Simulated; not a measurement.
# BAs under biaxial strain, [001] free

How do the gap, the valleys and the masses of BAs change in a film strained to its substrate, grown along [001]? The cell was relaxed beforehand at this level; its volume lies 0.3 % over that of the starting entry.

Main program and level: unnamed code; DFT r2SCAN, spin-orbit coupling, plane waves, PAW; PAW set soft_1.

This is a report of a sequence of runs, with most program output left out.

## Step 1: Set-up

It takes space group F-43m (No. 216, cubic). The conventional cell has a = 4.782 Å, b = 4.782 Å, c = 4.782 Å, α = 90.00°, β = 90.00°, γ = 90.00°. Nearest to B lie 4 As at 2.07 Å. Nearest to As lie 4 B at 2.07 Å. Farther neighbours are not listed.

Coordinates:

```cif
data_structure
_symmetry_space_group_name_H-M 'P 1'
_symmetry_Int_Tables_number 1
_cell_length_a 3.3817
_cell_length_b 3.3817
_cell_length_c 3.3817
_cell_angle_alpha 60.000
_cell_angle_beta 60.000
_cell_angle_gamma 60.000
_cell_volume 27.35
loop_
_atom_site_label
_atom_site_type_symbol
_atom_site_fract_x
_atom_site_fract_y
_atom_site_fract_z
_atom_site_occupancy
B1 B 0.00000 0.00000 0.00000 1
As2 As 0.75000 0.75000 0.75000 1
```

## Step 2: Tighter thresholds

The runs that follow take small differences, which need a base closer to rest than an ordinary relaxation gives.

input.yaml reads:

```yaml
crystal:
  lattice:
    - [0.0, 2.3912138753, 2.3912138753]
    - [2.3912138753, 0.0, 2.3912138753]
    - [2.3912138753, 2.3912138753, 0.0]
  atoms:
    - { symbol: B, position: [0.0, 0.0, 0.0] }
    - { symbol: As, position: [0.75, 0.75, 0.75] }
kpoints:
  mp_grid: { grid: [8, 8, 8] }
hamiltonian:
  xc: r2scan
  pseudopotentials: { kind: paw_fr, paw: { folder: soft_1 } }
scf:
  occupations: { method: fixed }
output:
  forces: true
  stress: true
  eigenvalues: true
magnetization:
  noncollinear: true
  spin_orbit: true
relax:
  adjacent_minimum: "off"
  f_tol: 0.001
  max_steps: 60
  cell: { stress_tol: 0.01 }
```

The run is started by

```
dft run input.yaml --threads 4 --pin off --max-ram 9216MiB --backend cpu --events-out ev --progress --plain --runs-dir out
```

Elapsed: 19 s, on 4 threads of Intel Xeon at 2.50GHz (Skylake/Cascade Lake), shared host; peak memory 0.55 GiB.

Little changed from the start: no atom moved by 0.005 Å and no cell edge by 0.1 %.

Numbers from this step:

```yaml
free_energy: -5018.3436 eV
pressure: 0.001100 GPa
energy_per_atom: -2509.1718 eV
volume_per_atom: 13.67 Å³/atom
vbm_k: 0, 0, 0
cbm_k: 0, 0.375, 0.375
gap_on_the_ground_state_mesh: 1.318 eV
direct_gap_on_the_ground_state_mesh: 3.237 eV
```

## Step 3: Cell, strain +0 %

A single point: the atoms stay put, and the electrons are solved self-consistently.

The unstrained member of the series.

input.yaml, as its differences from that of step 2:

```diff
@@ -14,3 +14,3 @@
 scf:
-  occupations: { method: fixed }
+  occupations: { method: gaussian, width: 0.02 }
 output:
@@ -22,6 +22 @@
   spin_orbit: true
-relax:
-  adjacent_minimum: "off"
-  f_tol: 0.001
-  max_steps: 60
-  cell: { stress_tol: 0.01 }
```

Run time: 8.9 s. Hardware: 4 threads; peak memory 0.53 GiB.

The pressure is 0.00 GPa.

The run ends at a pressure of 0.00 GPa.

## Step 4: Band edges, strain +0 %

The curvature is taken from levels at small steps around each extremum, in 13 directions and at two step lengths.

input.yaml, the sections that differ from step 3:

```yaml
scf:
  occupations: { method: gaussian, width: 0.01 }
  n_extra_bands: 16
output:
  eigenvalues: true
  eigenstates:
    kpoints:
      - [0.0, 0.3965997, 0.3965997]
      - [0.0, 0.399644288, 0.399644288]
      - [0.003044588, 0.3965997, 0.399644288]
      - [0.003044588, 0.399644288, 0.3965997]
      - [0.002152849, 0.398752549, 0.400905398]
      - [-0.002152849, 0.398752549, 0.3965997]
      - [0.002152849, 0.400905398, 0.398752549]
      - [-0.002152849, 0.3965997, 0.398752549]
      [... 98 more points cut here ...]
checkpoint:
  read: start.run
  write: ck
  compress: false
  write_wavefunctions: false
  write_every: 100000
# crystal, kpoints, hamiltonian, magnetization: as in step 3
```

The job ended after 19 s (4 threads; peak memory 0.53 GiB).

Principal masses from central differences at 0.008 and 0.03 1/Å; none where several bands meet, where no mass tensor could be fitted or where the gap at the point is too small for a parabola. Band extrema:

```
      band  point  k1      k2      k3  valleys in the zone  degeneracy  E - E_VBM (eV)  direct gap there (eV)  m1 (m_e)  m2 (m_e)  m3 (m_e)  DOS mass of one valley (m_e)  conductivity mass (m_e)  non-parabolicity (1/eV)
conduction    Γ-X   0  0.3966  0.3966                    6           2           1.306                  5.354     0.209     0.209      1.07                         0.359                    0.285                        -
   valence      Γ   0       0       0                    1           4               0                  3.237         -         -         -                             -                        -                        -
```

The gap is 1.306 eV.

## Step 5: Cell, strain -0.5 %

The strain in the plane is imposed. The free axis is adjusted in a few runs until its stress vanishes, with the ions relaxed where symmetry leaves them free; the last run is shown.

The cell differs from the one that the last finished run ended in (c 3.382 → 3.365 Å, γ 60.0 → 59.8°; other edges change by under 0.2 %).

input.yaml, the sections that differ from step 4:

```yaml
crystal:
  lattice:
    - [0.0, 2.3792578059, 2.3967392235]
    - [2.3792578059, 0.0, 2.3967392235]
    - [2.3792578059, 2.3792578059, 0.0]
  atoms:
    - { symbol: B, position: [0.0, 0.0, 0.0] }
    - { symbol: As, position: [0.75, 0.75, 0.75] }
scf:
  occupations: { method: gaussian, width: 0.02 }
output:
  forces: true
  stress: true
  eigenvalues: true
# kpoints, hamiltonian, magnetization: as in step 4
# checkpoint: removed
```

Elapsed: 11 s, on 4 threads; peak memory 0.58 GiB.

With a free strain of +0.23 %, built into this cell, the stress on the free axis is gone.

## Step 6: Band edges, strain -0.5 %

input.yaml, the sections that differ from step 5:

```yaml
scf:
  occupations: { method: gaussian, width: 0.01 }
  n_extra_bands: 16
output:
  eigenvalues: true
  eigenstates:
    kpoints:
      - [0.0, 0.397252042, 0.397252042]
      - [0.0, 0.400281407, 0.400281407]
      - [0.003029365, 0.397252042, 0.400281407]
      - [0.003051623, 0.400303665, 0.397252042]
      - [0.002142085, 0.399394126, 0.401536211]
      - [-0.002142085, 0.399394126, 0.397252042]
      - [0.002157823, 0.40155195, 0.399394126]
      - [-0.002157823, 0.397236303, 0.399394126]
      [... 151 more points cut here ...]
checkpoint:
  read: start.run
  write: ck
  compress: false
  write_wavefunctions: false
  write_every: 100000
# crystal, kpoints, hamiltonian, magnetization: as in step 5
```

Run time: 27 s. Hardware: 4 threads; peak memory 0.59 GiB; 1.7 min of CPU time.

Principal masses from central differences at 0.008 and 0.03 1/Å; none where several bands meet, where no mass tensor could be fitted or where the gap at the point is too small for a parabola. Band extrema:

```
      band  point      k1      k2      k3  valleys in the zone  degeneracy  E - E_VBM (eV)  direct gap there (eV)  m1 (m_e)  m2 (m_e)  m3 (m_e)  DOS mass of one valley (m_e)  conductivity mass (m_e)  non-parabolicity (1/eV)
conduction    Γ-X       0  0.3973  0.3973                    4           2            1.24                  5.365     0.208     0.209      1.06                         0.359                    0.285                        -
conduction    Γ-X  0.3974  0.3974       0                    2           2           1.341                  5.403     0.208     0.208      1.08                          0.36                    0.284                        -
   valence      Γ       0       0       0                    1           2               0                  3.217     0.215     0.215     0.216                         0.216                    0.216                        -
```

The gap is 1.240 eV, -67 meV against the first member of the series.

## Step 7: Cell, strain +0.5 %

The cell differs from the one that the last finished run ended in (a 3.377 → 3.386 Å, b 3.377 → 3.386 Å, c 3.365 → 3.399 Å, α 60.1 → 59.9°, β 60.1 → 59.9°, γ 59.8 → 60.2°).

input.yaml, the sections that differ from step 6:

```yaml
crystal:
  lattice:
    - [0.0, 2.4031699447, 2.3856885271]
    - [2.4031699447, 0.0, 2.3856885271]
    - [2.4031699447, 2.4031699447, 0.0]
  atoms:
    - { symbol: B, position: [0.0, 0.0, 0.0] }
    - { symbol: As, position: [0.75, 0.75, 0.75] }
scf:
  occupations: { method: gaussian, width: 0.02 }
output:
  forces: true
  stress: true
  eigenvalues: true
# kpoints, hamiltonian, magnetization: as in step 6
# checkpoint: removed
```

Wall time 12 s (4 threads); peak memory 0.58 GiB; 39 s of CPU time.

With a free strain of -0.23 %, built into this cell, the stress on the free axis is gone.

## Step 8: Band edges, strain +0.5 %

input.yaml, the sections that differ from step 7:

```yaml
scf:
  occupations: { method: gaussian, width: 0.01 }
  n_extra_bands: 16
output:
  eigenvalues: true
  eigenstates:
    kpoints:
      - [0.0, 0.396735521, 0.396735521]
      - [0.0, 0.399795332, 0.399795332]
      - [0.003059811, 0.396735521, 0.399795332]
      - [0.003037553, 0.399773074, 0.396735521]
      - [0.002163613, 0.398899134, 0.401062747]
      - [-0.002163613, 0.398899134, 0.396735521]
      - [0.002147874, 0.401047008, 0.398899134]
      - [-0.002147874, 0.39675126, 0.398899134]
      [... 151 more points cut here ...]
checkpoint:
  read: start.run
  write: ck
  compress: false
  write_wavefunctions: false
  write_every: 100000
# crystal, kpoints, hamiltonian, magnetization: as in step 7
```

Elapsed: 26 s, on 4 threads; peak memory 0.59 GiB; 97 s of CPU time.

Principal masses from central differences at 0.008 and 0.03 1/Å; none where several bands meet, where no mass tensor could be fitted or where the gap at the point is too small for a parabola. Band extrema:

```
      band  point      k1      k2      k3  valleys in the zone  degeneracy  E - E_VBM (eV)  direct gap there (eV)  m1 (m_e)  m2 (m_e)  m3 (m_e)  DOS mass of one valley (m_e)  conductivity mass (m_e)  non-parabolicity (1/eV)
conduction    Γ-X       0  0.3967  0.3967                    4           2           1.318                  5.336     0.208     0.209      1.07                          0.36                    0.285                        -
conduction    Γ-X  0.3965  0.3965       0                    2           2           1.218                  5.308     0.209     0.209      1.06                         0.359                    0.286                        -
   valence      Γ       0       0       0                    1           2               0                  3.197     0.212     0.215     0.215                         0.214                    0.214                        -
```

The gap is 1.218 eV, -89 meV against the first member of the series.

## Step 9: Cell, strain -1 %

The cell differs from the one that the last finished run ended in (a 3.386 → 3.373 Å, b 3.386 → 3.373 Å, c 3.399 → 3.348 Å, α 59.9 → 60.2°, β 59.9 → 60.2°, γ 60.2 → 59.5°).

input.yaml, the sections that differ from step 8:

```yaml
crystal:
  lattice:
    - [0.0, 2.3673017365, 2.4022645717]
    - [2.3673017365, 0.0, 2.4022645717]
    - [2.3673017365, 2.3673017365, 0.0]
  atoms:
    - { symbol: B, position: [0.0, 0.0, 0.0] }
    - { symbol: As, position: [0.75, 0.75, 0.75] }
scf:
  occupations: { method: gaussian, width: 0.02 }
output:
  forces: true
  stress: true
  eigenvalues: true
# kpoints, hamiltonian, magnetization: as in step 8
# checkpoint: removed
```

It took 11 s on 4 threads; peak memory 0.57 GiB; 38 s of CPU time.

With a free strain of +0.46 %, built into this cell, the stress on the free axis is gone.

## Step 10: Band edges, strain -1 %

input.yaml, the sections that differ from step 9:

```yaml
scf:
  occupations: { method: gaussian, width: 0.01 }
  n_extra_bands: 16
output:
  eigenvalues: true
  eigenstates:
    kpoints:
      - [0.0, 0.397538152, 0.397538152]
      - [0.0, 0.400552294, 0.400552294]
      - [0.003014142, 0.397538152, 0.400552294]
      - [0.003058658, 0.40059681, 0.397538152]
      - [0.00213132, 0.399669473, 0.401800793]
      - [-0.00213132, 0.399669473, 0.397538152]
      - [0.002162798, 0.40183227, 0.399669473]
      - [-0.002162798, 0.397506675, 0.399669473]
      [... 151 more points cut here ...]
checkpoint:
  read: start.run
  write: ck
  compress: false
  write_wavefunctions: false
  write_every: 100000
# crystal, kpoints, hamiltonian, magnetization: as in step 9
```

Elapsed: 27 s, on 4 threads; peak memory 0.59 GiB.

Principal masses from central differences at 0.008 and 0.03 1/Å; none where several bands meet, where no mass tensor could be fitted or where the gap at the point is too small for a parabola. Band extrema:

```
      band  point      k1      k2      k3  valleys in the zone  degeneracy  E - E_VBM (eV)  direct gap there (eV)  m1 (m_e)  m2 (m_e)  m3 (m_e)  DOS mass of one valley (m_e)  conductivity mass (m_e)  non-parabolicity (1/eV)
conduction    Γ-X       0  0.3975  0.3975                    4           2           1.172                  5.374     0.207     0.209      1.06                         0.358                    0.284                        -
conduction    Γ-X  0.3979  0.3979       0                    2           2           1.376                   5.45     0.207     0.207      1.09                          0.36                    0.284                        -
   valence      Γ       0       0       0                    1           2               0                  3.193     0.212     0.215     0.215                         0.214                    0.214                        -
```

The gap is 1.172 eV, -134 meV against the first member of the series.

## Step 11: Cell, strain +1 %

The cell differs from the one that the last finished run ended in (a 3.373 → 3.391 Å, b 3.373 → 3.391 Å, c 3.348 → 3.416 Å, α 60.2 → 59.8°, β 60.2 → 59.8°, γ 59.5 → 60.5°).

input.yaml, the sections that differ from step 10:

```yaml
crystal:
  lattice:
    - [0.0, 2.4151260141, 2.3801631789]
    - [2.4151260141, 0.0, 2.3801631789]
    - [2.4151260141, 2.4151260141, 0.0]
  atoms:
    - { symbol: B, position: [0.0, 0.0, 0.0] }
    - { symbol: As, position: [0.75, 0.75, 0.75] }
scf:
  occupations: { method: gaussian, width: 0.02 }
output:
  forces: true
  stress: true
  eigenvalues: true
# kpoints, hamiltonian, magnetization: as in step 10
# checkpoint: removed
```

The job ended after 12 s (4 threads; peak memory 0.58 GiB; 39 s of CPU time).

With a free strain of -0.46 %, built into this cell, the stress on the free axis is gone.

## Step 12: Band edges, strain +1 %

input.yaml, the sections that differ from step 11:

```yaml
scf:
  occupations: { method: gaussian, width: 0.01 }
  n_extra_bands: 16
output:
  eigenvalues: true
  eigenstates:
    kpoints:
      - [0.0, 0.396506435, 0.396506435]
      - [0.0, 0.399581468, 0.399581468]
      - [0.003075034, 0.396506435, 0.399581468]
      - [0.003030518, 0.399536952, 0.396506435]
      - [0.002174377, 0.398680812, 0.400855189]
      - [-0.002174377, 0.398680812, 0.396506435]
      - [0.0021429, 0.400823712, 0.398680812]
      - [-0.0021429, 0.396537912, 0.398680812]
      [... 151 more points cut here ...]
checkpoint:
  read: start.run
  write: ck
  compress: false
  write_wavefunctions: false
  write_every: 100000
# crystal, kpoints, hamiltonian, magnetization: as in step 11
```

Elapsed: 24 s, on 4 threads; peak memory 0.59 GiB; 90 s of CPU time.

Principal masses from central differences at 0.008 and 0.03 1/Å; none where several bands meet, where no mass tensor could be fitted or where the gap at the point is too small for a parabola. Band extrema:

```
      band  point      k1      k2      k3  valleys in the zone  degeneracy  E - E_VBM (eV)  direct gap there (eV)  m1 (m_e)  m2 (m_e)  m3 (m_e)  DOS mass of one valley (m_e)  conductivity mass (m_e)  non-parabolicity (1/eV)
conduction    Γ-X       0  0.3965  0.3965                    4           2           1.323                  5.316     0.208      0.21      1.07                         0.361                    0.286                        -
conduction    Γ-X  0.3961  0.3961       0                    2           2           1.124                  5.261      0.21      0.21      1.05                         0.359                    0.286                        -
   valence      Γ       0       0       0                    1           2               0                  3.145     0.208     0.212     0.212                         0.211                    0.211                        -
```

The gap is 1.124 eV, -182 meV against the first member of the series.

## Step 13: Cell, strain -1.5 %

The cell differs from the one that the last finished run ended in (a 3.391 → 3.368 Å, b 3.391 → 3.368 Å, c 3.416 → 3.331 Å, α 59.8 → 60.4°, β 59.8 → 60.4°, γ 60.5 → 59.3°).

input.yaml, the sections that differ from step 12:

```yaml
crystal:
  lattice:
    - [0.0, 2.3553456672, 2.4077899199]
    - [2.3553456672, 0.0, 2.4077899199]
    - [2.3553456672, 2.3553456672, 0.0]
  atoms:
    - { symbol: B, position: [0.0, 0.0, 0.0] }
    - { symbol: As, position: [0.75, 0.75, 0.75] }
scf:
  occupations: { method: gaussian, width: 0.02 }
output:
  forces: true
  stress: true
  eigenvalues: true
# kpoints, hamiltonian, magnetization: as in step 12
# checkpoint: removed
```

Run time: 12 s. Hardware: 4 threads; peak memory 0.58 GiB; 40 s of CPU time.

With a free strain of +0.69 %, built into this cell, the stress on the free axis is gone.

(Part 1 of 2 ends here.)

[Launcher and loader lines and one remark on files are left out of these logs.]

[Logs are printed without paths, hosts, clocks, repeated set-up lines and the standing remarks that a program may print on its own settings, such as how far it seeks lower states.]

[Hosts, paths, dates, database ids (printed as entryN), source tags and the programs' standing remarks are cut or masked in the printed files.]
